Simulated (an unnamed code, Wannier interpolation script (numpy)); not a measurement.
# Strain and the Hall conductivities of MgRh, part 2 of 2

Aim: follow the Hall conductivities of MgRh as the cell is strained.

unnamed code; PBE, plane waves, spinors with spin–orbit coupling; Wannier interpolation.

So far, spin Hall conductivity: step 4 (interpolation on dense meshes) 128; step 7 (sums over the zone) 136.

**8. Self-consistent run, the unnamed code**

Level of this step: PBE plane-wave DFT on spinors with spin-orbit coupling, PAW potentials (unnamed code).

The cell is changed (volume strain -0.060, counted from the unstrained cell), and the chain is run anew.

The cell differs from the one that the last finished run ended in (a 3.130 → 3.036 Å, b 3.130 → 3.036 Å, c 3.130 → 3.036 Å).

input.yaml reads:

```yaml
crystal:
  lattice:
    - [3.03593327, 0.0, 0.0]
    - [0.0, 3.03593327, 0.0]
    - [0.0, 0.0, 3.03593327]
  atoms:
    - { symbol: Mg, position: [0.0, 0.0, 0.0] }
    - { symbol: Rh, position: [0.5, 0.5, 0.5] }
kpoints:
  mp_grid: { grid: [7, 7, 7] }
  band_path:
    path:
      - [0.0, 0.0, 0.0]
      - [0.0, 0.5, 0.0]
      - [0.5, 0.5, 0.0]
      - [0.0, 0.0, 0.0]
      - [0.5, 0.5, 0.5]
      - [0.0, 0.5, 0.0]
    npoints: 15
scf:
  occupations: { method: fermi_dirac, width: 0.05 }
  n_extra_bands: 17
  max_iter: 120
hamiltonian:
  xc: pbe
magnetization:
  noncollinear: true
  spin_orbit: true
output:
  write_bands: true
  eigenvalues: true
checkpoint:
  write: ck
```

Command:

```bash
$ dft run input.yaml --threads 4 --pin off --max-ram 9216MiB --backend cpu --events-out ev --progress --plain --runs-dir out
```

Numbers of over 12 decimals in the logs are rounded to 6 here.

What it wrote:

```text
[...]
Crystal: 2 atoms, lattice volume = 27.982 Å³
Basis set: ecut = 420 eV, 515 PW (Γ)
Bands: 44, of which v1, the nominal top of the filled ones, is band 27 counted from 1 (26 counted from 0)
Symmetry: 48 space group operations + 48 with time reversal
[...]
k-points: 20 of 343
Projection manifold: j_resolved (fully-relativistic pseudo-atomic orbitals)
[...]
k-point 0: bands = [... 23 lower, 14.7371, 14.7371, 14.7371, 14.9880, 14.9880, 23.5099, 23.5099, 23.8696, ... 13 higher]
  k-point 1: bands = [... 23 lower, 14.4929, 14.6011, 14.6011, 14.9036, 14.9036, 21.6958, 21.6958, 24.1696, ... 13 higher]
  k-point 2: bands = [... 23 lower, 14.0057, 14.1432, 14.1432, 14.9320, 14.9320, 18.9689, 18.9689, 25.2813, ... 13 higher]
  k-point 19: bands = [... 23 lower, 15.4406, 15.4862, 15.4862, 18.2858, 18.2858, 19.9917, 19.9917, 20.2456, ... 13 higher]
[key lines of the parts left out:]
SCF converged after 8 iterations
Magnetization: |M| = 0.0000 μB,  M = (+0.0000, +0.0000, +0.0000) μB
Free energy (F): -8329.317665 eV
Fermi energy:    15.207475 eV
```

Wall time 3.9 s (4 threads of Intel Xeon Platinum 8488C (Sapphire Rapids), shared host); peak memory 0.45 GiB; 14 s of CPU time.

Numbers from this step:

```
Fermi energy : 15.21 eV
```

The run, held to time reversal, converged; its Fermi energy lies at 15.21 eV on this program's zero.

**9. The Wannier set**

The Wannier step is made anew for this run.

Trial orbitals: Mg 3s, Mg 3p, Rh 5s, Rh 5p and Rh 4d (26 spinor functions). The windows are counted from the Fermi energy of the run before: outer to 42.9 eV above it, frozen to 3.0 eV.

input.yaml, the sections that differ from step 8:

```yaml
kpoints:
  mp_grid: { grid: [7, 7, 7] }
checkpoint:
  read: ck
output:
  wannier:
    kmesh: [5, 5, 5]
    projections:
      - { species: Mg, l: s, shell: 3 }
      - { species: Mg, l: p, shell: 3 }
      - { species: Rh, l: s, shell: 5 }
      - { species: Rh, l: p, shell: 5 }
      - { species: Rh, l: d, shell: 4 }
    seedname: w
    disentanglement:
      window: [7.63, 58.06]
      frozen_window: [7.63, 18.21]
      conv_tol: 1.0e-07
      mix: 1.0
    minimise: true
    conv_tol: 1.0e-05
    max_iter: 1500
    write_tb: true
# crystal, scf, hamiltonian, magnetization: as in step 8
```

What it wrote:

```text
[...]
Crystal: 2 atoms, lattice volume = 27.982 Å³
Basis set: ecut = 420 eV, 515 PW (Γ)
Bands: 44, of which v1, the nominal top of the filled ones, is band 27 counted from 1 (26 counted from 0)
Symmetry: 48 space group operations + 48 with time reversal
[...]
k-points: 20 of 343
Projection manifold: j_resolved (fully-relativistic pseudo-atomic orbitals)
[...]
k-point 1: bands = [... 23 lower, 14.4928, 14.6011, 14.6011, 14.9036, 14.9036, 21.6958, 21.6958, 24.1696, ... 13 higher]
  k-point 2: bands = [... 23 lower, 14.0057, 14.1432, 14.1432, 14.9320, 14.9320, 18.9689, 18.9689, 25.2813, ... 13 higher]
  k-point 19: bands = [... 23 lower, 15.4406, 15.4862, 15.4862, 18.2858, 18.2858, 19.9917, 19.9917, 20.2456, ... 13 higher]
[...]
[key lines of the parts left out:]
SCF converged after 3 iterations
Magnetization: |M| = 0.0000 μB,  M = (+0.0000, +0.0000, +0.0000) μB
Free energy (F): -8329.317665 eV
Fermi energy:    15.207472 eV
```

It took 14 s on 4 threads; peak memory 0.71 GiB; 40 s of CPU time.

Read from the output:

```
gauge-invariant spread                         : 21.07 Å²
total spread                                   : 26.74 Å²
line searches of the spread                    : 36
subspace iterations                            : 56
mean miss of frozen states between mesh points : 0.01197 eV
```

The run warns that some states missed the solver's threshold; the test on the path below shows whether that reached the model.

**10. Interpolation on dense meshes**

The script again builds its own model from the overlaps and sums it.

berry.in reads:

```
seed = w
model = projections
fermi_energy = 15.20747
temperature = 100
threads = 4
electrons = 11
meshes = 30 30 30  70 70 70  105 105 105
reduce_mesh = true
outer_window = 7.63 57.17
frozen_window = 7.63 18.21
subspace_iterations = 15
spread_steps = 150
start = atomic
l_leaves_out = 2 4  # p shells of the metals
broadening = 0.2
bands_file = bands.tsv
path = 0 0 0  0 0.5 0  0.5 0.5 0  0 0 0  0.5 0.5 0.5  0 0.5 0
check_window = 1.5
```

Command:

```bash
$ python berry.py berry.in
```

What it wrote:

```text
Wannier interpolation of Berry-phase quantities

 bands 78, functions 26, k-points 125 (5 5 5), neighbours 6
 states in the outer window: 54 to 60; frozen: 12 to 14
 subspace: Omega_I = 21.5781 A^2 after 15 iterations; least singular value of the projections 4.02e-02; spread descent 47 steps; share on the trial orbitals 0.9849
 total spread 35.2751 A^2
   n      centre (A)                     spread (A^2)
   1    0.0000    0.0000    0.0000     1.4803
   2    0.0000    0.0000    0.0000     1.4803
   3    0.0000    0.0000    0.0000     1.6207
   4    0.0000    0.0000    0.0000     1.6207
   5    0.0000    0.0000    0.0000     1.6207
   6    0.0000    0.0000    0.0000     1.6207
[...]
sums are averaged over 96 operations of the point group (48 with time reversal)
 Fermi level of the model for 11 electrons at 100 K: 15.0303 eV (-177 meV from the typed one)

 bands on the path within 1.5 eV of the Fermi level: miss against the run's own, r.m.s. 20.4 meV, largest 103 meV (908 levels)
 model ready after 19 s

 anomalous Hall conductivity at the Fermi level (S/cm)
   mesh            T = 0: yz          zx          xy    |  T: yz          zx          xy       seconds   points summed
   30   30   30          0.0         0.0         0.0  |         0.0         0.0         0.0      21.1     27000
   70   70   70          0.0         0.0         0.0  |         0.0         0.0         0.0       9.6     15000
  105  105  105          0.0         0.0         0.0  |         0.0         0.0         0.0      20.2     35750
 mesh 30 30 30: spin Hall z:xy x:yz y:zx     107.1     107.1     107.1; orbital     187.8     187.8     187.8; Nernst   0.000   0.000   0.000
 mesh 70 70 70: spin Hall z:xy x:yz y:zx     108.6     108.6     108.6; orbital     189.1     189.1     189.1; Nernst   0.000   0.000   0.000
 mesh 105 105 105: spin Hall z:xy x:yz y:zx     108.7     108.7     108.7; orbital     187.2     187.2     187.2; Nernst   0.000   0.000   0.000
 largest part removed by the averaging on the shifted mesh 30 30 30 (noise of model and mesh): ahc 0, shc 1, ohc 9

 at the Fermi level, T = 100 K: states below 10.999, density of states 0.891 /eV a cell
[...]
plasma energies xx yy zz (eV):    7.382    7.382    7.382
[...]
spin Hall conductivity ((hbar/e) S/cm); rows current, columns field
   x         0.0        0.0        0.0
             0.0        0.0      108.7
             0.0     -108.7        0.0
   y         0.0        0.0     -108.7
             0.0        0.0        0.0
           108.7        0.0        0.0
   z         0.0      108.7        0.0
          -108.7        0.0        0.0
             0.0        0.0        0.0
 orbital (atom-centred) Hall conductivity ((hbar/e) S/cm); rows current, columns field
   x         0.0        0.0        0.0
             0.0        0.0      187.2
             0.0     -187.2        0.0
   y         0.0        0.0     -187.2
             0.0        0.0        0.0
           187.2        0.0        0.0
   z         0.0      187.2        0.0
          -187.2        0.0        0.0
             0.0        0.0        0.0
[...]
done after 70 s
```

It took 71 s on 4 threads; peak memory 0.4 GiB.

Counting electrons on the dense mesh moves the Fermi energy by -177 meV from the typed one; the mesh and smearing of the self-consistent run and the miss of the model all enter. All sums of the script use the moved value.

The model follows the run's bands within 1.5 eV of the Fermi energy to 20 meV r.m.s. and 103 meV at worst, inside the 50 and 400 meV that were set as limits.

On the meshes from coarse to fine the spin Hall component z:xy at 100 K reads 107, 109 and 109 (hbar/e) S/cm. The last step changes it by under 1 %, so at the Fermi energy the sum has settled for this model.

**11. The runs together**

```csv
run,spin Hall conductivity ((hbar/e) S/cm),"miss along the path near the Fermi energy, r.m.s. (eV)",core-minutes
unstrained,128,0.0160,5.6
volume strain +0.030,136,0.0152,4.7
volume strain -0.060,109,0.0204,5.9
```

The runs together, line z:xy. Table of spin Hall conductivity, z:xy by shift of the Fermi energy, zero at the neutral filling; values in (hbar/e) S/cm:

```csv
shift of the Fermi energy (eV),unstrained,volume strain +0.030,volume strain -0.060
-1.50,-368,-457,-297
-1.40,-318,-349,-234
-1.30,-274,-328,154
-1.20,139,-65.3,619
-1.10,632,446,969
-1.00,960,820,1077
-0.90,1050,1088,725
-0.80,690,890,329
-0.65,296,343,261
-0.55,310,321,311
-0.45,392,394,365
-0.35,296,315,239
-0.25,215,231,179
-0.15,167,178,139
-0.05,137,145,116
0.00,128,136,109
0.05,122,129,103
0.15,110,118,92.5
0.25,101,110,83.8
0.35,95.3,105,76.5
0.45,92.8,104,71.1
0.55,95.1,112,69.2
0.65,116,152,69
0.80,78.3,67.9,90.8
0.90,12.5,6.9,25.9
1.00,-8.8,-7.8,-15.5
1.10,-9.7,-4.5,-18.6
1.20,-8.5,-5,-21.1
1.30,-8.8,-4.8,-23.2
1.40,-9.5,-3.7,-25.8
1.50,-10.2,-1.3,-28.9
```

The three components z:xy, x:yz and y:zx, in (ħ/e) S/cm:

```
                 run  z:xy  x:yz  y:zx
          unstrained   128   128   128
volume strain +0.030   136   136   136
volume strain -0.060   109   109   109
```

**12. Outcome**

```
spin Hall conductivity z:xy, unstrained           : 128 (hbar/e) S/cm
spin Hall conductivity z:xy, volume strain +0.030 : 136 (hbar/e) S/cm
spin Hall conductivity z:xy, volume strain -0.060 : 109 (hbar/e) S/cm
```

What this shows: The three components, equal by symmetry, span 109 to 136 (ħ/e) S/cm over the 3 runs whose values stand. Atoms moved with the cell and were not relaxed. The key l_leaves_out is set in some of the runs alone, so the orbital Hall values in their logs rest on different operators. Only the intrinsic part is computed; wherever there are carriers, scattering adds side-jump and skew parts of either sign.

[Logs and program files are shortened in this print: banners, set-up blocks, solver, clock and traceback lines can be left out without a mark of their own.]

[Logs are printed without paths, hosts, clocks, repeated set-up lines and the standing remarks that a program may print on its own settings, such as how far it seeks lower states.]

[Hosts, paths, dates, database ids (printed as entryN), source tags and the programs' standing remarks are cut or masked in the printed files.]

[Where a cell is said to come from a database of computed structures, the database is the Materials Project.]

[Lattice constants of own cells that a recipe calls measured were typed without a cited source.]
